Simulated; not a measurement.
# Bands by layer and vacuum level of bilayer Zn2In2S5

Aim: the bands that angle-resolved photoemission would see on bilayer Zn2In2S5, and the vacuum level.

Main program and level: unnamed code; DFT, PBEsol, plane-wave PAW, default files, scalar-relativistic, in the first sound run; inputs show where later runs differ.

Most raw output is cut from this account.

**1. Set-up**

The cell holds 18 atoms: 10 S, 4 In and 4 Zn. Its edges and angles: a = 3.850 Å, b = 3.850 Å, c = 42.855 Å, α = 90.0°, β = 90.0°, γ = 120.0°. It derives from Zn2In2S5. How the cell was made: sheets cut from a layered crystal; 2 sheets. Regions: L1, 1 atom (1 S); L2, 1 atom (1 In); L3, 1 atom (1 S); rest, 15 atoms (4 Zn, 8 S and 3 In). Vacuum lies along c.

**2. Bands by layer**

The main run: bands along the zone's path, each state's share in the top and middle regions, the DOS and the planar potential.

The input, input.yaml:

```yaml
crystal:
  lattice:
    - [3.8500000002, 0.0, 0.0]
    - [-1.9250000001, 3.3341978048, 0.0]
    - [0.0, 0.0, 42.8545399999]
  atoms:
    - { symbol: S, position: [0.6666666667, 0.3333333333, 0.824139098] }
    - { symbol: In, position: [0.0, 0.0, 0.7980443891] }
    - { symbol: S, position: [0.0, 0.0, 0.7403120842] }
    - { symbol: Zn, position: [0.6666666667, 0.3333333333, 0.7208521591] }
    - { symbol: S, position: [0.6666666667, 0.3333333333, 0.6693394301] }
    - { symbol: In, position: [0.3333333333, 0.6666666667, 0.6350124922] }
    - { symbol: S, position: [0.0, 0.0, 0.605363909] }
    - { symbol: Zn, position: [0.0, 0.0, 0.5486720649] }
    - { symbol: S, position: [0.3333333333, 0.6666666667, 0.5347393216] }
    - { symbol: S, position: [0.0, 0.0, 0.474672773] }
    - { symbol: In, position: [0.3333333333, 0.6666666667, 0.4504577476] }
    - { symbol: S, position: [0.3333333333, 0.6666666667, 0.3929002252] }
    - { symbol: Zn, position: [0.0, 0.0, 0.3736508626] }
    - { symbol: S, position: [0.0, 0.0, 0.3221033634] }
    - { symbol: In, position: [0.6666666667, 0.3333333333, 0.2878067263] }
    - { symbol: S, position: [0.3333333333, 0.6666666667, 0.2580755884] }
    - { symbol: Zn, position: [0.3333333333, 0.6666666667, 0.200706599] }
    - { symbol: S, position: [0.6666666667, 0.3333333333, 0.1876243411] }
kpoints:
  mp_grid: { grid: [12, 12, 1] }
scf:
  occupations: { method: fermi_dirac, width: 0.02 }
  n_extra_bands: 21
hamiltonian:
  xc: pbesol
  pseudopotentials: { kind: paw }
output:
  forces: true
  write_potential: true
  volumetric_format: []
  dos:
    projected:
      site_lists:
        layer_1: [0]
        layer_2: [1]
        layer_3: [2]
        other_layers: [3, 4, 5, 6, 7, 8, 9, 10, 11, 12, 13, 14, 15, 16, 17]
    de: 0.05
    e_range: [-30, 12]
    method: { smearing: { sigma: 0.12, scheme: gaussian } }
  eigenstates:
    kpoints:
      - [0.33333333, 0.33333333, 0.0]
      - [0.3125, 0.3125, 0.0]
      - [0.29166667, 0.29166667, 0.0]
      - [0.27083333, 0.27083333, 0.0]
      - [0.25, 0.25, 0.0]
      - [0.22916667, 0.22916667, 0.0]
      # [... 30 more points ...]
      - [0.375, 0.25, 0.0]
      - [0.35416667, 0.29166667, 0.0]
    e_range: [-8.0, 6.0]
    unfold:
      supercell_matrix: [[1, 0, 0], [0, 1, 0], [0, 0, 1]]
      layers:
        axis: 3
        edges: [0.094286, 0.229391, 0.450919, 0.560844, 0.769177, 0.917476]
efield:
  axis: 3
  dipole_correction: true
```

Command:

```sh
> dft run input.yaml --threads 8 --pin off --max-ram 20480MiB --backend cpu --events-out ev --progress --plain --runs-dir out
```

The job ended after 1.8 min (8 threads of Arm Neoverse V1, shared host; peak memory 3.7 GiB; 14 min of CPU time).

This step gave:

```yaml
free_energy: -44084.8205 eV
energy_at_zero_smearing: -44084.8160 eV
smearing_term_ts: 0.009108 eV
fermi_energy: 3.571 eV
symmetry_operations: 6
zero_of_energy: Fermi level
share_of_occupied_states_in_no_projected_shell: 0.0068 of the occupied states in the window
dos_at_the_fermi_level: 7.402 states/eV/cell
work_function_upper_face: 3.760 eV
work_function_lower_face: 6.986 eV
```

A(k,E), total over k along the path and E. Zero: Fermi level.

Ten even steps from '0' (0.8 eV⁻¹) to '9' (11.7 eV⁻¹), each cell a mean:
```
334334655443333554433333333333
112333355555555555443333322211
112112222455555431100111122211
112233333333233322222221212211
322211122201211122221111122223
001222221111111111222222222100
111000000111111111211222211111
000000000013331000001111110000
000000012333333332212222210000
000001122344444433221111100000
221222244434554322223333332222
222234433344444343322222232222
123322333355455543333222222221
433222245545554445542222222334
233334555455445455545544432232
444555544421002344455555555444
455554432211111222334444555554
777655454222222234443455567777
999999987777777778899988888999
776666665555555555666666666677
443332211111221111223333333334
666666655544444555566666666666
```
Columns: k along the path (Å⁻¹) from 0 to 2.57; rows upwards: E (eV) from -7.7 to 4.72.

A(k,E), top over k along the path and E. Zero: Fermi level.

Ten even steps from '_' (0.02 eV⁻¹) to '@' (3.36 eV⁻¹), each cell a mean:
```
------------==--::..____________....::::::..________..::----
............::======::........--**##**++====------..__..::..
____............::==##@@@@@@%%**--....__________..::::..____
......::------::::--==----------..______............::......
......______..::--::__________..::....__________________....
______::----::::..______________......______________________
====--....________________________..::::..______..::----====
..::::::::::--::..________________..::::--------------::::..
________________..--..______..::--::....::::----::..________
____________________..::::::::______________________________
____________________________________________________________
____________________________________________________________
____________________________________________________________
____________________....::....______________________________
______________....::==**####++--::....______________________
----::::::::::==++====::....======++====--------------------
........::--==::::--..........----....--==========::........
::::::::--::..--::______________..::..______......::::::::::
__..----::::....__________________..................::::..__
--::..__________________________________________________::--
____________________________________________________________
........::::::......................::::..______________....
```
Columns: k along the path (Å⁻¹) from 0 to 2.57; rows upwards: E (eV) from -7.7 to 4.72.

A(k,E), middle over k along the path and E. Zero: Fermi level.

Ten even steps from '0' (0.04 eV⁻¹) to '9' (4.84 eV⁻¹), each cell a mean:
```
001111221110001222110001122110
000011122234443221111111211000
000000001221011210000000000000
000000111001110001000000000000
111000000000000000000000001111
001111110000000000011000011100
000000001110001111111111110000
000000000001111000000000000000
000000000012331000000000000000
000111223444334443211000000000
221100222221112221223333221122
111123211000000012111111221111
011111100011111100111111111110
122210011234543321100000012221
211111233232112223422222111112
111113311200000121133222211111
111342111000000011112211122111
334211111000000011111122223433
776555544445554444555566666677
888999999999999999999988888888
111122211111111111222111111111
111100000000000000000111111111
```
Columns: k along the path (Å⁻¹) from 0 to 2.57; rows upwards: E (eV) from -7.7 to 4.72.

A(k,E), bottom over k along the path and E. Zero: Fermi level.

Ten even steps from '0' (0.02 eV⁻¹) to '9' (5.13 eV⁻¹), each cell a mean:
```
000000001100000111111222100000
000000000011111000000000000000
000000000000000000000000000000
000000000000000000000000000000
000000000000000000000000000000
000000000000000000000000000000
000000000000000000000000000000
000000000012431000000000000000
222222223454235443322222222222
000000121211111211121111100000
000122112100000011001111121100
000111110000000000111111111000
112100010000000001000000001211
210001100000000000110000000012
000001000000000000001000000000
001110000000000000000111111000
111000000000000000000011111111
555544444444444444444555555555
999999999999999999999999999999
000001111111111111111000000000
000000000000000000000000000000
000000000000000000000000000000
```
Columns: k along the path (Å⁻¹) from 0 to 2.57; rows upwards: E (eV) from -7.7 to 4.72.

Peaks of A(k,E) at the labelled points: for each region the eleven nearest the zero at most, each over 6 % of that point's highest, and the highest may be left out; weight and spread sum the levels within three half widths or 0.3 eV, so near peaks share levels. Peaks of the spectral function, the first 40 of 124 rows:

| point | weight on | E (eV) | A (1/eV) | weight near the peak | rms spread of levels (eV) |
| --- | --- | --- | --- | --- | --- |
| K | total | -2.44 | 4.419 | 2 | 0.104 |
| K | total | -1.86 | 4.387 | 2 | 0.095 |
| K | total | -1.7 | 4.421 | 2 | 0.095 |
| K | total | -1.28 | 4.089 | 2 | 0.125 |
| K | total | -1.04 | 3.935 | 2 | 0.125 |
| K | total | -0.12 | 3.433 | 1 | 0 |
| K | total | 0.82 | 3.754 | 2 | 0.14 |
| K | total | 1.08 | 3.77 | 2 | 0.14 |
| K | total | 2.02 | 5.934 | 3 | 0.11 |
| K | total | 2.18 | 5.04 | 3 | 0.11 |
| K | total | 2.52 | 4.008 | 1 | 0 |
| K | top | -5.36 | 0.948 | 0.496 | 0.143 |
| K | top | -5.1 | 1 | 0.591 | 0.175 |
| K | top | -4.24 | 2.823 | 0.883 | 0.018 |
| K | top | 0.82 | 2.534 | 1.373 | 0.14 |
| K | top | 1.08 | 2.354 | 1.373 | 0.14 |
| K | top | 2.22 | 0.564 | 0.522 | 0.164 |
| K | top | 2.52 | 1.267 | 0.376 | 0 |
| K | top | 3.78 | 0.843 | 0.234 | 0 |
| K | top | 4.28 | 1.108 | 0.347 | 0.057 |
| K | top | 4.6 | 1.833 | 0.863 | 0.137 |
| K | middle | -4.62 | 0.851 | 0.216 | 0.097 |
| K | middle | -4.28 | 1.52 | 0.555 | 0.123 |
| K | middle | -3.28 | 2.712 | 1.162 | 0.073 |
| K | middle | -2.44 | 0.92 | 0.26 | 0.047 |
| K | middle | -1.88 | 0.951 | 0.321 | 0.078 |
| K | middle | -1.02 | 2.484 | 0.836 | 0.07 |
| K | middle | 1.96 | 1.679 | 0.712 | 0.083 |
| K | middle | 3.38 | 0.506 | 0.141 | 0 |
| K | middle | 4.26 | 0.49 | 0.129 | 0.015 |
| K | bottom | -5.54 | 7.416 | 3.851 | 0.094 |
| K | bottom | -5.12 | 3.716 | 0.984 | 0.006 |
| K | bottom | -4.56 | 1.641 | 0.632 | 0.129 |
| K | bottom | -4.3 | 0.967 | 0.647 | 0.151 |
| K | bottom | -3.14 | 1.301 | 0.383 | 0.038 |
| K | bottom | -2.64 | 2.518 | 0.763 | 0.001 |
| K | bottom | -1.68 | 0.626 | 0.198 | 0.076 |
| K | bottom | -1.28 | 0.745 | 0.222 | 0.064 |
| K | bottom | -0.12 | 3.036 | 0.948 | 0 |
| Γ | total | -2.32 | 10.57 | 3 | 0.015 |

The DOS has structure finer than the step of the table below, so its rows give means over 1 eV, whole bins alone (the curve runs from -18.7 to 4.47 eV). Peaks (eV: height): total -16.3: 24.6, -14.7: 28.9, -14.0: 30.1, -6.0: 26.3; S 3p -4.1: 11.7, -3.3: 9.58, -1.8: 10.5, -0.9: 8.17; Zn 3d -8.2: 17.4, -7.4: 17.8, -6.0: 19.5; S 3s -14.4: 4.52, -13.7: 5.65, -12.2: 5.34, -11.7: 5.68; In 5p 1.2: 1.44, 2.1: 1.57, 3.0: 2.48, 4.0: 3.85.

* holds the states left over by the projection beside any projected weight of its own. DOS against E, zero at the Fermi level; means over each step; 7 of 9 lines; values in states/eV/cell:

| E (eV) | total | S 3p | Zn 3d | S 3s | In 5p | In 5s | Zn 4s |
| --- | --- | --- | --- | --- | --- | --- | --- |
| -18 | 0 | 0 | 0 | 0 | 0 | 0 | 0 |
| -17 | 3.31 | 0.0291 | 0.00119 | 0.349 | 0.0533 | 0.0115 | 0.00654 |
| -16 | 15.0 | 0.116 | 0.00362 | 0.587 | 0.0781 | 0.0316 | 0.0183 |
| -15 | 14.5 | 0.102 | 0.0217 | 1.64 | 0.193 | 0.178 | 0.132 |
| -14 | 14.6 | 0.112 | 0.0726 | 3.81 | 0.650 | 0.297 | 0.164 |
| -13 | 4.46 | 0.0464 | 0.0568 | 2.90 | 0.723 | 0.172 | 0.0924 |
| -12 | 5.61 | 0.0735 | 0.143 | 4.21 | 0.401 | 0.0502 | 0.319 |
| -11 | 2.58 | 0.0232 | 0.0937 | 2.11 | 0.0691 | 0.0182 | 0.122 |
| -10 | 0 | 0 | 0 | 0 | 0 | 0 | 0 |
| -9 | 2.26 | 0.281 | 1.86 | 0.0109 | 0.0251 | 0.0604 | 0.0147 |
| -8 | 15.5 | 1.87 | 12.4 | 0.148 | 0.168 | 0.743 | 0.110 |
| -7 | 9.15 | 2.45 | 4.89 | 0.252 | 0.171 | 0.941 | 0.390 |
| -6 | 21.1 | 4.07 | 15.0 | 0.327 | 0.425 | 0.725 | 0.497 |
| -5 | 11.6 | 5.71 | 3.63 | 0.354 | 1.02 | 0.329 | 0.373 |
| -4 | 12.1 | 9.36 | 0.585 | 0.288 | 1.10 | 0.159 | 0.365 |
| -3 | 9.63 | 7.76 | 0.381 | 0.209 | 0.716 | 0.0852 | 0.243 |
| -2 | 8.76 | 7.55 | 0.303 | 0.147 | 0.369 | 0.0453 | 0.0931 |
| -1 | 7.12 | 6.27 | 0.277 | 0.0992 | 0.141 | 0.0588 | 0.0592 |
| 0 | 4.19 | 3.06 | 0.127 | 0.136 | 0.160 | 0.504 | 0.0411 |
| 1 | 4.17 | 1.34 | 0.00958 | 0.276 | 0.845 | 1.00 | 0.226 |
| 2 | 6.28 | 1.86 | 0.0154 | 0.283 | 1.12 | 1.38 | 0.491 |
| 3 | 6.49 | 1.29 | 0.0121 | 0.322 | 1.74 | 0.568 | 0.729 |

Simulated valence spectra by photon energy, shown to 13 eV, since a deeper line would dwarf them at some energies; the 100 % can be that line's tail at the edge; this run's widths, added to any smearing of the DOS itself: Gaussian 0.2 eV, Lorentzian 0.1 eV plus 0.05 an eV of depth. Intensity against binding energy, zero at the Fermi level; values in % of the maximum within 13 eV:

| binding energy (eV) | 21.2 eV | 100 eV | 900 eV | 1486.7 eV | 5950 eV |
| --- | --- | --- | --- | --- | --- |
| -1 | 1.10 | 0.647 | 0.936 | 1.13 | 1.37 |
| 0 | 20.6 | 6.11 | 7.04 | 8.57 | 12.2 |
| 1 | 38.2 | 9.74 | 12.6 | 15.1 | 18.2 |
| 2 | 42.0 | 11.0 | 14.1 | 17.0 | 21.2 |
| 3 | 49.7 | 15.3 | 16.8 | 20.2 | 27.6 |
| 4 | 91.9 | 36.7 | 27.0 | 30.9 | 39.5 |
| 5 | 64.4 | 40.9 | 37.0 | 39.9 | 45.1 |
| 6 | 65.8 | 97.5 | 98.2 | 98.2 | 76.3 |
| 7 | 33.9 | 39.7 | 41.0 | 43.0 | 46.7 |
| 8 | 40.3 | 68.3 | 68.7 | 68.7 | 53.1 |
| 9 | 10.2 | 17.1 | 18.9 | 19.8 | 17.4 |
| 10 | 2.38 | 4.41 | 7.86 | 9.93 | 14.3 |
| 11 | - | 4.82 | 14.3 | 21.4 | 46.8 |
| 12 | - | 6.30 | 24.1 | 37.1 | 82.3 |

Maxima picked by a test of local sharpness, so broad peaks and shoulders can be missing; peaks within 0.45 eV of a curve's cut are left out. Valence peaks, by row:

| photon energy (eV) | binding energy (eV) | height (% of the maximum within 13 eV) | main shell | its share (%) |
| --- | --- | --- | --- | --- |
| 21.2 | 7.6 | 48.23 | Zn 3d | 52.02 |
| 21.2 | 5.6 | 75.43 | S 3p | 57.34 |
| 21.2 | 4.15 | 100 | S 3p | 94.08 |
| 21.2 | 2.4 | 41.09 | S 3p | 94.52 |
| 21.2 | 1.85 | 45.83 | S 3p | 95.93 |
| 21.2 | 0.95 | 38.41 | S 3p | 96.48 |
| 21.2 | 0.1 | 28.02 | S 3p | 96.36 |
| 100 | 16.35 | 45 | In 4d | 93.98 |
| 100 | 14.55 | 21.19 | In 4d | 60.82 |
| 100 | 8.2 | 69.77 | Zn 3d | 90.54 |
| 100 | 7.6 | 76.96 | Zn 3d | 87.89 |
| 100 | 5.85 | 100 | Zn 3d | 87.39 |
| 100 | 4.2 | 41.59 | S 3p | 78.46 |
| 100 | 1.85 | 11.81 | S 3p | 72.35 |
| 100 | 0.1 | 8.086 | S 3p | 70.92 |
| 900 | 16.3 | 192.8 | In 4d | 98.18 |
| 900 | 14.75 | 143.2 | In 4d | 92.77 |
| 900 | 8.2 | 70.35 | Zn 3d | 90.76 |
| 900 | 7.6 | 77.39 | Zn 3d | 88.35 |
| 900 | 5.9 | 100 | Zn 3d | 88.88 |
| 900 | 4.2 | 29.21 | S 3p | 57.54 |
| 900 | 1.85 | 15.17 | S 3p | 66.86 |
| 900 | 0.1 | 9.33 | S 3p | 65.15 |
| 1487 | 16.3 | 248.4 | In 4d | 97.81 |
| 1487 | 14.75 | 206.6 | In 4d | 92.13 |
| 1487 | 8.2 | 69.91 | Zn 3d | 87.27 |
| 1487 | 7.6 | 77.91 | Zn 3d | 83.85 |
| 1487 | 5.9 | 100 | Zn 3d | 84.92 |
| 1487 | 4.2 | 33.22 | S 3p | 54.83 |
| 1487 | 1.85 | 18.29 | S 3p | 66.14 |
| 1487 | 0.1 | 11.34 | S 3p | 63.46 |
| 5950 | 16.2 | 268.9 | In 4d | 94.39 |
| 5950 | 15.65 | 259.3 | In 4d | 92.5 |
| 5950 | 14.7 | 287.1 | In 4d | 83.61 |
| 5950 | 7.6 | 64.79 | Zn 3d | 50.01 |
| 5950 | 5.9 | 77.43 | Zn 3d | 54.41 |
| 5950 | 4.25 | 42.15 | S 3p | 36.03 |
| 5950 | 1.85 | 22.32 | S 3p | 54.17 |
| 5950 | 0.95 | 18.34 | S 3p | 56.29 |
| 5950 | 0.1 | 15.99 | S 3p | 44.46 |

From the Fermi level. Table of planar mean, electrostatic potential by z:

z (Å), planar mean, electrostatic potential (eV) and a bar from the least value:
```
        0        5.2 ###########################
        1        6.0 ############################
        2        6.7 #############################
        3        7.0 ##############################
        4        7.0 ##############################
        5        7.0 ##############################
        6        7.0 ##############################
        7        5.4 ###########################
        8       -7.1 #####
        9       -2.4 #############
       10        4.2 #########################
       11       -4.1 ##########
       12       -7.1 #####
       13       -4.4 ##########
       14       -3.3 ############
       15        2.4 ######################
       16       -7.4 #####
       17       -6.0 #######
       18        1.3 ####################
       19       -8.0 ####
       20      -10.1 
       21       -0.3 #################
       22        3.3 #######################
       23       -8.5 ###
       24       -1.8 ##############
       25        3.0 #######################
       26       -5.4 ########
       27       -8.2 ###
       28       -4.7 #########
       29       -3.5 ############
       30        0.9 ###################
       31       -9.0 ##
       32       -5.9 #######
       33        0.2 ##################
       34       -9.4 #
       35       -9.6 #
       36       -0.9 ################
       37        3.5 ########################
       38        3.7 ########################
       39        3.7 ########################
       40        3.7 ########################
       41        3.7 ########################
       42        4.5 ##########################
```

The intensity has structure finer than the step of the table below, so its rows give means over 1 eV, whole bins alone (the curve runs from -18.7 to 1.38 eV). Peaks (eV: height): S K-beta -4.0: 99.9; S K-beta, E along x -3.5: 101; S K-beta, E along y -3.5: 101; S K-beta, E along z -4.1: 104; S L2,3 -11.7: 99.9.

Shapes are the site's partial DOS without matrix elements, which overweights lines from ligand s bands. Intensity against emission energy less the core level's binding energy, zero at the Fermi level; means over each step; values in % of the unpolarised maximum:

| emission energy less the core level's binding energy (eV) | S K-beta | S K-beta, E along x | S K-beta, E along y | S K-beta, E along z | S L2,3 | Zn L-alpha |
| --- | --- | --- | --- | --- | --- | --- |
| -18 | 0.577 | 0.552 | 0.552 | 0.627 | 3.93 | 0.549 |
| -17 | 0.966 | 0.893 | 0.893 | 1.11 | 11.8 | 0.686 |
| -16 | 1.47 | 1.42 | 1.42 | 1.58 | 22.1 | 0.897 |
| -15 | 1.76 | 1.76 | 1.76 | 1.77 | 46.8 | 1.27 |
| -14 | 1.88 | 1.88 | 1.88 | 1.88 | 83.9 | 1.83 |
| -13 | 1.81 | 1.73 | 1.73 | 1.99 | 84.7 | 2.48 |
| -12 | 2.11 | 1.91 | 1.91 | 2.49 | 95.7 | 3.65 |
| -11 | 2.45 | 2.34 | 2.34 | 2.65 | 58.1 | 5.36 |
| -10 | 3.65 | 3.64 | 3.64 | 3.66 | 10.8 | 10.2 |
| -9 | 8.91 | 8.96 | 8.96 | 8.80 | 4.91 | 35.1 |
| -8 | 21.3 | 21.5 | 21.5 | 21.0 | 6.10 | 77.7 |
| -7 | 33.1 | 33.8 | 33.8 | 31.9 | 8.12 | 69.1 |
| -6 | 48.5 | 48.9 | 48.9 | 47.6 | 9.78 | 92.1 |
| -5 | 71.1 | 69.4 | 69.4 | 74.7 | 10.4 | 48.3 |
| -4 | 97.5 | 96.7 | 96.7 | 99.2 | 8.62 | 15.8 |
| -3 | 91.3 | 95.8 | 95.8 | 82.2 | 6.50 | 8.55 |
| -2 | 85.9 | 92.8 | 92.8 | 72.1 | 4.65 | 5.78 |
| -1 | 70.8 | 69.7 | 69.7 | 72.7 | 3.28 | 4.32 |
| 0 | 32.5 | 22.8 | 22.8 | 49.8 | 1.82 | 2.52 |

Sums over each group's atoms; left-over states aren't shared out by site. Site centres, by row:

| group | element | shell | occupied states | centre of occupied part (eV) | centre up to the window's top (eV) |
| --- | --- | --- | --- | --- | --- |
| layer 1 | S | 3s | 1.696 | -13.51 | -11.56 |
| layer 1 | S | 3p | 4.544 | -5.165 | -3.779 |
| layer 2 | In | 5s | 1.074 | -8.206 | -4.304 |
| layer 2 | In | 5p | 1.536 | -8.237 | -0.8608 |
| layer 2 | In | 4d | 9.984 | -16.23 | -16.21 |
| layer 3 | S | 3s | 1.785 | -13.9 | -12.54 |
| layer 3 | S | 3p | 4.979 | -5.34 | -4.344 |
| other layers | Zn | 4s | 3.019 | -7.331 | -2.736 |
| other layers | Zn | 3d | 39.84 | -6.749 | -6.732 |
| other layers | S | 3s | 14.02 | -11.85 | -10.79 |
| other layers | S | 3p | 38.38 | -3.307 | -2.689 |
| other layers | In | 5s | 2.914 | -7.462 | -2.936 |
| other layers | In | 5p | 4.808 | -7.14 | -2.454 |
| other layers | In | 4d | 29.97 | -14.71 | -14.7 |

(Continued in part 2 of 2.)

[Logs are printed without paths, hosts, clocks, repeated set-up lines and the standing remarks that a program may print on its own settings, such as how far it seeks lower states.]

[Hosts, paths, dates, database ids (printed as entryN), source tags and the programs' standing remarks are cut or masked in the printed files.]

[Maps of the electrostatic potential energy from the program leave out the sawtooth potential of an applied field or a dipole correction, so their vacuum need not be flat; work functions include it.]
